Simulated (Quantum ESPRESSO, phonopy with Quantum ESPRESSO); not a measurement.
# Grüneisen parameters and expansion of CaS (Fm-3m), part 6 of 8

Aim: how the vibrations of CaS shift with volume, and the expansion that follows.

Experimental results on record:
- heat capacity C_P per formula unit 47.4 J/mol/K near room temperature (given in “High-Throughput Prediction of Finite-Temperature Properties using the Quasi-Harmonic Approximation”, 2016, arXiv:1603.06924)

Quantum ESPRESSO 7.5; DFT LDA, scalar-relativistic, plane waves, PseudoDojo norm-conserving pseudopotentials.

So far, highest frequency (cm⁻¹): step 8 (phonons, V/V0 1) 353.

The database entry behind the starting cell differs from later determinations by our own check (0.1 to 0.3 % short, probably kX units), so it need not match the best structure at ambient conditions.

**9. Self-consistent run, V/V0 1.015**

A tight ground state at this cell gives the energy of this member; its pressure is the stress at this cutoff, which can carry an offset from the finite basis.

This step: DFT LDA, scalar-relativistic, plane waves, PseudoDojo norm-conserving pseudopotentials (Quantum ESPRESSO 7.5).

System of this step: CaS. It takes space group Fm-3m (No. 225, cubic). Conventional cell: a = 5.590 Å, b = 5.590 Å, c = 5.590 Å, α = 90.00°, β = 90.00°, γ = 90.00°. Ca has 6 S at 2.79 Å nearest. Nearest to S lie 6 Ca at 2.79 Å. Farther neighbours and most contacts between anions are not listed.

The input, scf.in:

```
&control
   calculation = 'scf'
   prefix = 'x'
   outdir = './tmp'
   pseudo_dir = './pseudo'
   tprnfor = .true.
   tstress = .true.
/
&system
   ibrav = 0
   nat = 2
   ntyp = 2
   ecutwfc = 72.0
   occupations = 'fixed'
   nbnd = 10
/
&electrons
   conv_thr = 1.0d-12
   mixing_beta = 0.7
   electron_maxstep = 100
/
ATOMIC_SPECIES
 Ca     40.0780  Ca.upf
 S      32.0600  S.upf
CELL_PARAMETERS angstrom
     0.000000000    2.794946846    2.794946846
     2.794946846    0.000000000    2.794946846
     2.794946846    2.794946846    0.000000000
ATOMIC_POSITIONS crystal
 Ca     0.000000000   0.000000000   0.000000000
 S      0.500000000   0.500000000   0.500000000
K_POINTS automatic
 8 8 8 0 0 0
```

Started as:

```bash
OMP_NUM_THREADS=1 mpirun -n 8 pw.x -nk 8 -in scf.in > scf.out
```

Output:

```text
[banner, memory and clock lines left out]
Program PWSCF v.7.5

     Message from routine setup:
     using ibrav=0 with symmetry is DISCOURAGED, use correct ibrav instead

     G-vector sticks info

     bravais-lattice index     =            0
     lattice parameter (alat)  =       7.4694  a.u.
     unit-cell volume          =     294.6777 (a.u.)^3
     number of atoms/cell      =            2
     number of atomic types    =            2
     number of electrons       =        16.00
[...]
atom    2 type  2   force =    -0.00000000    0.00000000    0.00000000

     Total force =     0.000000     Total SCF correction =     0.000000

     Computing stress (Cartesian axis) and pressure

          total   stress  (Ry/bohr**3)                   (kbar)     P=       -9.79
  -0.00006658  -0.00000000  -0.00000000           -9.79       -0.00       -0.00
  -0.00000000  -0.00006658   0.00000000           -0.00       -9.79        0.00
  -0.00000000  -0.00000000  -0.00006658           -0.00       -0.00       -9.79

     XML data file, charge density, pseudopotentials, collected wavefunctions
[key lines of the parts left out:]
!    total energy              =     -99.79986937 Ry
convergence has been achieved in  13 iterations
```

Wall time 5.6 s (8 MPI ranks of Arm Neoverse V1, shared host).

At this level the gap is 2.01 eV on the k-mesh of the self-consistent run, which can miss the band edges.

**10. Born charges and dielectric tensor**

In a polar crystal the Born charges and ε∞ give the long-range dipole term that a finite supercell misses. They are those of this k-mesh and were not tested on a denser one; where the gap is small they converge slowly, and the LO modes with them.

The input, ph.in:

```
phonons
&inputph
   prefix = 'x'
   outdir = './tmp'
   fildyn = 'x.dyn'
   tr2_ph = 1.0d-18
   epsil = .true.
/
0.000000000 0.000000000 0.000000000
```

scf.in is that of step 9.

Started as:

```bash
OMP_NUM_THREADS=1 mpirun -n 8 ph.x -nk 8 -in ph.in > ph.out
```

Output:

```text
[banner, memory and clock lines left out]
Program PHONON v.7.5

     ./tmp/x.save/

     IMPORTANT: XC functional enforced from input :
     Exchange-correlation= PW
                           (   1   4   0   0   0   0   0)
     Any further DFT definition will be discarded
     Please, verify this is what you really want

     G-vector sticks info

     Reading collected, re-writing distributed wavefunctions in ./tmp/

     Number and degeneracy of irreps per q-point
       N         xq(1)         xq(2)         xq(3)   N irreps
[...]
freq (    1) =       0.033795 [THz] =       1.127269 [cm-1]
     freq (    2) =       0.033795 [THz] =       1.127269 [cm-1]
     freq (    3) =       0.033795 [THz] =       1.127269 [cm-1]
     freq (    4) =       7.045172 [THz] =     235.001645 [cm-1]
     freq (    5) =       7.045172 [THz] =     235.001645 [cm-1]
     freq (    6) =       7.045172 [THz] =     235.001645 [cm-1]
 **************************************************************************

     Mode symmetry, O_h (m-3m)  point group:

     freq (   1-   3) =          1.1  [cm-1]   --> T_1u G_15  G_4- I
     freq (   4-   6) =        235.0  [cm-1]   --> T_1u G_15  G_4- I
```

Elapsed: 80 s, on 8 MPI ranks; 11 min of CPU time.

The Born charges sum to zero within 0.0036 e; the rest is removed before use. Acoustic frequencies in this log differ from zero by the error of the sum rule, which ph.x does not impose.

**11. A displaced supercell**

One atom (for the harmonic constants) or a pair of atoms (for the cubic ones) is moved by a few hundredths of an ångström; the forces on all atoms give a column of force constants. The threshold is tight because the forces are small.

System of this step: CaS. It takes space group Imm2 (No. 44, orthorhombic). The conventional cell has a = 7.905 Å, b = 11.180 Å, c = 7.905 Å, α = 90.00°, β = 90.00°, γ = 90.00°. Ca has 6 S at 2.78 to 2.81 Å nearest. Nearest to Ca lie 6 S at 2.79 Å. Nearest to S lie 6 Ca at 2.79 Å. Farther neighbours and most contacts between anions are not listed.

The input, disp-00001.in:

```
&control
   calculation = 'scf'
   prefix = 'x'
   outdir = './tmp'
   pseudo_dir = './pseudo'
   tprnfor = .true.
   disk_io = 'none'
/
&system
   ibrav = 0
   nat = 16
   ntyp = 2
   ecutwfc = 72.0
   occupations = 'fixed'
   nbnd = 66
/
&electrons
   conv_thr = 1.0d-11
   mixing_beta = 0.7
   electron_maxstep = 100
/
ATOMIC_SPECIES
 Ca     40.0780  Ca.upf
 S      32.0600  S.upf
CELL_PARAMETERS angstrom
     0.000000000    5.589893692    5.589893692
     5.589893692    0.000000000    5.589893692
     5.589893692    5.589893692    0.000000000
ATOMIC_POSITIONS crystal
 Ca     0.002529947   0.000000000   0.000000000
 Ca     0.500000000   0.000000000   0.000000000
 Ca     0.000000000   0.500000000   0.000000000
 Ca     0.500000000   0.500000000   0.000000000
 Ca     0.000000000   0.000000000   0.500000000
 Ca     0.500000000   0.000000000   0.500000000
 Ca     0.000000000   0.500000000   0.500000000
 Ca     0.500000000   0.500000000   0.500000000
 S      0.250000000   0.250000000   0.250000000
 S      0.750000000   0.250000000   0.250000000
 S      0.250000000   0.750000000   0.250000000
 S      0.750000000   0.750000000   0.250000000
 S      0.250000000   0.250000000   0.750000000
 S      0.750000000   0.250000000   0.750000000
 S      0.250000000   0.750000000   0.750000000
 S      0.750000000   0.750000000   0.750000000
K_POINTS automatic
 3 3 3 0 0 0
```

Started as:

```bash
OMP_NUM_THREADS=1 mpirun -n 4 pw.x -nk 4 -in disp-00001.in > disp-00001.out
```

Output:

```text
[banner, memory and clock lines left out]
Program PWSCF v.7.5

     Message from routine setup:
     using ibrav=0 with symmetry is DISCOURAGED, use correct ibrav instead

     G-vector sticks info

     bravais-lattice index     =            0
     lattice parameter (alat)  =      14.9389  a.u.
     unit-cell volume          =    2357.4215 (a.u.)^3
     number of atoms/cell      =           16
     number of atomic types    =            2
     number of electrons       =       128.00
[...]
atom    1 type  1   force =     0.00000000   -0.00315849   -0.00315849
     atom    2 type  1   force =     0.00000000    0.00086737    0.00086737
     atom    3 type  1   force =     0.00067951   -0.00003101    0.00018755
[...]
atom   15 type  2   force =     0.00000535    0.00011530    0.00011530
     atom   16 type  2   force =     0.00000055   -0.00000548   -0.00000548

     Total force =     0.005184     Total SCF correction =     0.000003
     Message from routine punch:
     Nothing written, as per user request (disk_io='none')
[key lines of the parts left out:]
!    total energy              =    -798.39841022 Ry
convergence has been achieved in  14 iterations
```

Run time: 3.9 min. Hardware: 4 MPI ranks.

**12. Phonons, V/V0 1.015**

This step: DFT LDA, scalar-relativistic, plane waves, PseudoDojo norm-conserving pseudopotentials (phonopy with Quantum ESPRESSO 4.10.0 / 7.5).

The job ended after 3.9 min (8 threads; 28 min of CPU time).

Phonopy, LO-TO term from ph.x's tensors. The phonon branches at the labelled points (cm⁻¹):

```csv
point,branch 1,branch 2,branch 3,branch 4,branch 5,branch 6
Γ,0,0,0,235,235,347
halfway,100,100,186,243,243,285
X,122,122,184,242,242,258
halfway,126,142,182,238,243,258
U,136,174,186,228,245,258
jump to K,136,174,186,228,245,258
halfway,116,137,185,206,248,308
Γ,0,0,0,235,235,347
halfway,111,111,161,224,224,331
L,168,168,204,204,267,280
halfway,156,163,216,217,255,258
W,161,161,192,212,254,254
halfway,136,152,179,233,246,258
X,122,122,184,242,242,258
```

The phonon branches as a text plot (rows in cm⁻¹):

```
    340 |**                        *********
    326 |  **                    **         ***
    311 |    *                  *              *
    297 |                                       *
    282 |     **              **                 ***
    268 |                                        *****
    253 |       *****************               *    ************
    239 |*********************   **********                  ****
    224 |                 **       **      *****            *
    210 |       ***         *******            *************
    195 |          **         **             **          **
    181 |     **     ******     *                          ******
    166 |                 **                *   *************
    152 |    *          *  ***** **            *     ***** ***
    137 |              * **   ***            **              ***
    123 |         *******                  *                  ***
    108 |  **   **              *****       *
     94 |     **                 **
     80 |    *                     **    ***
     65 |  **                      **    **
     51 | *                          *
     36 | *                          *  *
     22 |
      7 |*                            **
         Γ           X  U|K            Γ         L        W     X
```

No mode is imaginary beyond numerical noise along the path. The highest zone-centre mode (no LO–TO term) moved by -3.1 % for a volume change of +1.5 %.

The time given is that of the 2 pw.x runs on displaced cells behind this step.

**13. Ground state at this cell, V/V0 0.985**

A tight ground state at this cell gives the energy of this member; its pressure is the stress at this cutoff, which can carry an offset from the finite basis.

This step: DFT LDA, scalar-relativistic, plane waves, PseudoDojo norm-conserving pseudopotentials (Quantum ESPRESSO 7.5).

System of this step: CaS. The structure is cubic, space group Fm-3m (No. 225). The conventional cell has a = 5.534 Å, b = 5.534 Å, c = 5.534 Å, α = 90.00°, β = 90.00°, γ = 90.00°. Ca has 6 S at 2.77 Å nearest. Nearest to S lie 6 Ca at 2.77 Å. Farther neighbours and most contacts between anions are not listed.

scf.in, as its differences from that of step 10:

```diff
@@ -25,5 +25,5 @@
 CELL_PARAMETERS angstrom
-     0.000000000    2.794946846    2.794946846
-     2.794946846    0.000000000    2.794946846
-     2.794946846    2.794946846    0.000000000
+     0.000000000    2.767134585    2.767134585
+     2.767134585    0.000000000    2.767134585
+     2.767134585    2.767134585    0.000000000
 ATOMIC_POSITIONS crystal
```

Started as:

```bash
OMP_NUM_THREADS=1 mpirun -n 8 pw.x -nk 8 -in scf.in > scf.out
```

Output:

```text
[banner, memory and clock lines left out]
Program PWSCF v.7.5

     Message from routine setup:
     using ibrav=0 with symmetry is DISCOURAGED, use correct ibrav instead

     G-vector sticks info

     bravais-lattice index     =            0
     lattice parameter (alat)  =       7.3951  a.u.
     unit-cell volume          =     285.9680 (a.u.)^3
     number of atoms/cell      =            2
     number of atomic types    =            2
     number of electrons       =        16.00
[...]
atom    2 type  2   force =    -0.00000000    0.00000000    0.00000000

     Total force =     0.000000     Total SCF correction =     0.000000

     Computing stress (Cartesian axis) and pressure

          total   stress  (Ry/bohr**3)                   (kbar)     P=       10.51
   0.00007142  -0.00000000  -0.00000000           10.51       -0.00       -0.00
  -0.00000000   0.00007142  -0.00000000           -0.00       10.51       -0.00
  -0.00000000  -0.00000000   0.00007142           -0.00       -0.00       10.51

     XML data file, charge density, pseudopotentials, collected wavefunctions
[key lines of the parts left out:]
!    total energy              =     -99.79986180 Ry
convergence has been achieved in  11 iterations
```

Wall time 3.8 s (8 MPI ranks).

The run ends at a pressure of 1.05 GPa.

**14. Born charges and dielectric tensor**

In a polar crystal the Born charges and ε∞ give the long-range dipole term that a finite supercell misses. They are those of this k-mesh and were not tested on a denser one; where the gap is small they converge slowly, and the LO modes with them.

ph.in is that of step 10.

scf.in is that of step 13.

Started as:

```bash
OMP_NUM_THREADS=1 mpirun -n 8 ph.x -nk 8 -in ph.in > ph.out
```

Output:

```text
[banner, memory and clock lines left out]
Program PHONON v.7.5

     ./tmp/x.save/

     IMPORTANT: XC functional enforced from input :
     Exchange-correlation= PW
                           (   1   4   0   0   0   0   0)
     Any further DFT definition will be discarded
     Please, verify this is what you really want

     G-vector sticks info

     Reading collected, re-writing distributed wavefunctions in ./tmp/

     Number and degeneracy of irreps per q-point
       N         xq(1)         xq(2)         xq(3)   N irreps
[...]
freq (    1) =       0.025378 [THz] =       0.846502 [cm-1]
     freq (    2) =       0.025378 [THz] =       0.846502 [cm-1]
     freq (    3) =       0.025378 [THz] =       0.846502 [cm-1]
     freq (    4) =       7.502866 [THz] =     250.268660 [cm-1]
     freq (    5) =       7.502866 [THz] =     250.268660 [cm-1]
     freq (    6) =       7.502866 [THz] =     250.268660 [cm-1]
 **************************************************************************

     Mode symmetry, O_h (m-3m)  point group:

     freq (   1-   3) =          0.8  [cm-1]   --> T_1u G_15  G_4- I
     freq (   4-   6) =        250.3  [cm-1]   --> T_1u G_15  G_4- I
```

It took 52 s on 8 MPI ranks; 7 min of CPU time.

The Born charges sum to zero within 0.0040 e; the rest is removed before use. Acoustic frequencies in this log differ from zero by the error of the sum rule, which ph.x does not impose.

**15. A displaced supercell**

One atom (for the harmonic constants) or a pair of atoms (for the cubic ones) is moved by a few hundredths of an ångström; the forces on all atoms give a column of force constants. The threshold is tight because the forces are small.

System of this step: CaS. The structure is orthorhombic, space group Imm2 (No. 44). Conventional cell: a = 7.827 Å, b = 11.069 Å, c = 7.827 Å, α = 90.00°, β = 90.00°, γ = 90.00°. Nearest to Ca lie 6 S at 2.75 to 2.78 Å. Ca has 6 S at 2.77 Å nearest. Nearest to Ca lie 6 S at 2.77 Å. Nearest to S lie 6 Ca at 2.77 Å. Farther neighbours and most contacts between anions are not listed.

disp-00001.in, as its differences from that of step 11:

```diff
@@ -25,7 +25,7 @@
 CELL_PARAMETERS angstrom
-     0.000000000    5.589893692    5.589893692
-     5.589893692    0.000000000    5.589893692
-     5.589893692    5.589893692    0.000000000
+     0.000000000    5.534269169    5.534269169
+     5.534269169    0.000000000    5.534269169
+     5.534269169    5.534269169    0.000000000
 ATOMIC_POSITIONS crystal
- Ca     0.002529947   0.000000000   0.000000000
+ Ca     0.002555375   0.000000000   0.000000000
  Ca     0.500000000   0.000000000   0.000000000
```

Started as:

```bash
OMP_NUM_THREADS=1 mpirun -n 4 pw.x -nk 4 -in disp-00001.in > disp-00001.out
```

Output:

```text
[banner, memory and clock lines left out]
Program PWSCF v.7.5

     Message from routine setup:
     using ibrav=0 with symmetry is DISCOURAGED, use correct ibrav instead

     G-vector sticks info

     bravais-lattice index     =            0
     lattice parameter (alat)  =      14.7902  a.u.
     unit-cell volume          =    2287.7440 (a.u.)^3
     number of atoms/cell      =           16
     number of atomic types    =            2
     number of electrons       =       128.00
[...]
atom    1 type  1   force =     0.00000000   -0.00349219   -0.00349219
     atom    2 type  1   force =     0.00000000    0.00090385    0.00090385
     atom    3 type  1   force =     0.00069899   -0.00003359    0.00020475
[...]
atom   15 type  2   force =     0.00000658    0.00010470    0.00010470
     atom   16 type  2   force =     0.00000064   -0.00000415   -0.00000415

     Total force =     0.005709     Total SCF correction =     0.000011
     Message from routine punch:
     Nothing written, as per user request (disk_io='none')
[key lines of the parts left out:]
!    total energy              =    -798.39827909 Ry
convergence has been achieved in  13 iterations
```

It took 2.5 min on 4 MPI ranks; 10 min of CPU time.

**16. Phonons, V/V0 0.985**

This step: DFT LDA, scalar-relativistic, plane waves, PseudoDojo norm-conserving pseudopotentials (phonopy with Quantum ESPRESSO 4.10.0 / 7.5).

It took 2.7 min on 8 threads.

Phonopy, LO-TO term from ph.x's tensors. The phonon branches at the labelled points (cm⁻¹):

```csv
point,branch 1,branch 2,branch 3,branch 4,branch 5,branch 6
Γ,0,0,0,250,250,358
halfway,100,100,199,259,259,293
X,122,122,186,258,258,276
halfway,127,144,183,254,259,276
U,141,174,190,244,260,275
jump to K,141,174,190,244,260,275
halfway,116,147,194,218,264,318
Γ,0,0,0,250,250,358
halfway,116,116,166,238,238,342
L,179,179,215,215,276,289
halfway,163,168,226,228,267,271
W,162,162,202,222,272,272
halfway,136,156,180,248,263,275
X,122,122,186,258,258,276
```

The phonon branches as a text plot (rows in cm⁻¹):

```
    351 |**                        *********
    336 |  **                    **         ***
    321 |    *                  *              *
    306 |                                       *
    291 |     **              **                 ***
    276 |          ***********                   ****************
    261 |    ************************           *     **    *****
    246 |****           *** **     *********                 **
    232 |       **         *     **         ****     ****  **
    217 |         *         *****               *****  ****
    202 |     **   **                        **          ***
    187 |            **** *     *                           *****
    172 |                *******            *   ********   **
    157 |    *          *  ***   **            *      ****** *
    142 |              * **   ***            **             ***
    127 |          ******                  *                  ***
    112 |  **   ***             *****       *
     97 |     **                 **        *
     82 |    *                     **    **
     67 |                          **    **
     52 | ***                        *
     37 | *                          *  *
     22 |
      7 |*                            **
         Γ           X  U|K            Γ         L        W     X
```

No mode is imaginary beyond numerical noise along the path. The highest zone-centre mode (no LO–TO term) moved by +3.2 % for a volume change of -1.5 %.

The time given is that of the 2 pw.x runs on displaced cells behind this step.

(Continued in part 7 of 8.)

[Logs are printed without paths, hosts, clocks, repeated set-up lines and the standing remarks that a program may print on its own settings, such as how far it seeks lower states.]

[Hosts, paths, dates, database ids (printed as entryN), source tags and the programs' standing remarks are cut or masked in the printed files.]

[A step with changed settings may run another functional than the one named; its input shows which.]

[Of the runs on displaced cells, only some may be shown.]
